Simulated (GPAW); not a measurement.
Consider Li2S (P6_3/mmc).

```xyz
6
Lattice="3.9293 0.0000 0.0000 -1.9647 3.4029 0.0000 0.0000 0.0000 7.1071" Properties=species:S:1:pos:R:3 pbc="T T T"
S     1.9647    1.1343    5.3304
S     0.0000    2.2686    1.7768
Li    0.0000    2.2686    4.2083
Li    0.0000    2.2686    6.4524
Li    1.9647    1.1343    2.8988
Li    1.9647    1.1343    0.6547
```

Absorber: atom 1, with 2 Li at 2.43 Å and 6 Li at 2.53 Å (8-fold, site symmetry -6m2). Method: GPAW, LDA, full core hole (charged cell), 18-atom cell with 6.8 Å between holes, 4×4×3 k points, dipole transitions, Gaussian full width 0.9 eV up to 4 eV, rising linearly to 3.5 eV at 25 eV.

Question: Predict the near-edge structure at the S K edge.

Main maxima up to 24 eV above the zero (height): 1.6 eV (0.98), 3.7 eV (2.74), 6.0 eV (1.40), 10.4 eV (0.99) and 13.2 eV (0.95). A K edge sees empty p states on the absorber. The total-energy difference plus the lowest empty eigenvalue puts the zero at 2474.85 eV. One term is added: -16.82 eV, since the hole is spin-paired here and a spin-polarised one costs that much less in the free atom (computed apart). The photon energy is then 2458.03 eV. The functional and the charged cell's background leave an error in such absolute values: in the free atom LDA prices this hole 9.1 eV below PBE (computed apart), and PBE is itself good to a few eV.

The S K spectrum (energy from the lowest empty level; intensity scaled to a mean of 1 over the first 20 eV; polarised curves are means over the symmetry-equivalent atoms):

```tsv
E (eV)	isotropic	ε ⊥ c	ε ∥ c
-2.0	0.00	0.00	0.00
-1.4	0.00	0.00	0.00
-0.8	0.00	0.00	0.00
-0.2	0.01	0.01	0.02
0.4	0.18	0.13	0.27
1.0	0.74	0.54	1.14
1.6	0.98	0.72	1.49
2.2	0.86	0.76	1.06
2.8	1.61	1.85	1.14
3.4	2.67	2.91	2.17
4.0	2.70	2.56	2.97
4.6	2.29	2.04	2.80
5.2	1.32	1.34	1.28
5.8	1.36	1.50	1.10
6.4	1.28	1.31	1.22
7.0	0.83	0.89	0.70
7.6	0.67	0.81	0.39
8.2	0.70	0.78	0.56
8.8	0.73	0.61	0.95
9.4	0.82	0.55	1.36
10.0	0.96	0.65	1.56
10.6	0.99	0.79	1.38
11.2	0.91	0.83	1.06
11.8	0.86	0.81	0.94
12.4	0.90	0.86	0.97
13.0	0.95	0.95	0.94
13.6	0.94	0.97	0.87
14.2	0.86	0.89	0.81
14.8	0.76	0.76	0.75
15.4	0.66	0.65	0.68
16.0	0.60	0.60	0.60
16.6	0.59	0.60	0.57
17.2	0.62	0.63	0.59
17.8	0.66	0.68	0.63
18.4	0.70	0.72	0.66
19.0	0.72	0.74	0.67
19.6	0.72	0.75	0.66
20.2	0.70	0.74	0.63
20.8	0.70	0.74	0.61
21.4	0.71	0.76	0.61
22.0	0.73	0.78	0.63
22.6	0.75	0.80	0.65
23.2	0.78	0.82	0.69
23.8	0.80	0.84	0.74
24.4	0.84	0.86	0.79
25.0	0.87	0.89	0.83
25.6	0.90	0.92	0.85
26.2	0.92	0.95	0.86
26.8	0.93	0.96	0.87
27.4	0.94	0.97	0.87
28.0	0.94	0.98	0.87
28.6	0.95	0.99	0.87
29.2	0.96	1.00	0.88
29.8	0.97	1.01	0.90
30.4	0.97	1.00	0.91
```

The mesh is coarse (0.29 Å⁻¹ between points), so small maxima may be mesh ripples. Lifetime broadening is put in by hand, and intensities beyond about 20 eV depend on it and on the partial waves; weight that the partial waves miss at high energy is lost. The structure is a computed Materials Project entry and may be a hypothetical form.

Wall times of the underlying runs (GPAW, LDA, Li2S, cutoff 500 eV), all on 4 MPI ranks of Intel Xeon Platinum 8488C (Sapphire Rapids), shared host:

| run | atoms | k-mesh | spectrum's k-mesh | empty bands | core hole | wall time |
| --- | --- | --- | --- | --- | --- | --- |
| SCF | 6 | 7×7×4 | – | – | – | 9.8 s |
| core-level spectrum | 18 | 3×3×3 | 4×4×3 | 172 | FCH | 2.4 min |

[Banner, clock and machine lines of the logs are left out without a mark of their own.]

[Logs are printed without paths, hosts, clocks, repeated set-up lines and the standing remarks that a program may print on its own settings, such as how far it seeks lower states.]

[Hosts, paths, dates, database ids (printed as entryN), source tags and the programs' standing remarks are cut or masked in the printed files.]

[Lists of maxima count a maximum above −3 eV only where it reaches 4 % of the highest in the window and stands out from its surroundings by 2 % of it (1.5 % where it reaches 55 %); shoulders and weaker maxima are passed over, and of the rest the first, up to two pre-edge ones and the few strongest are named.]
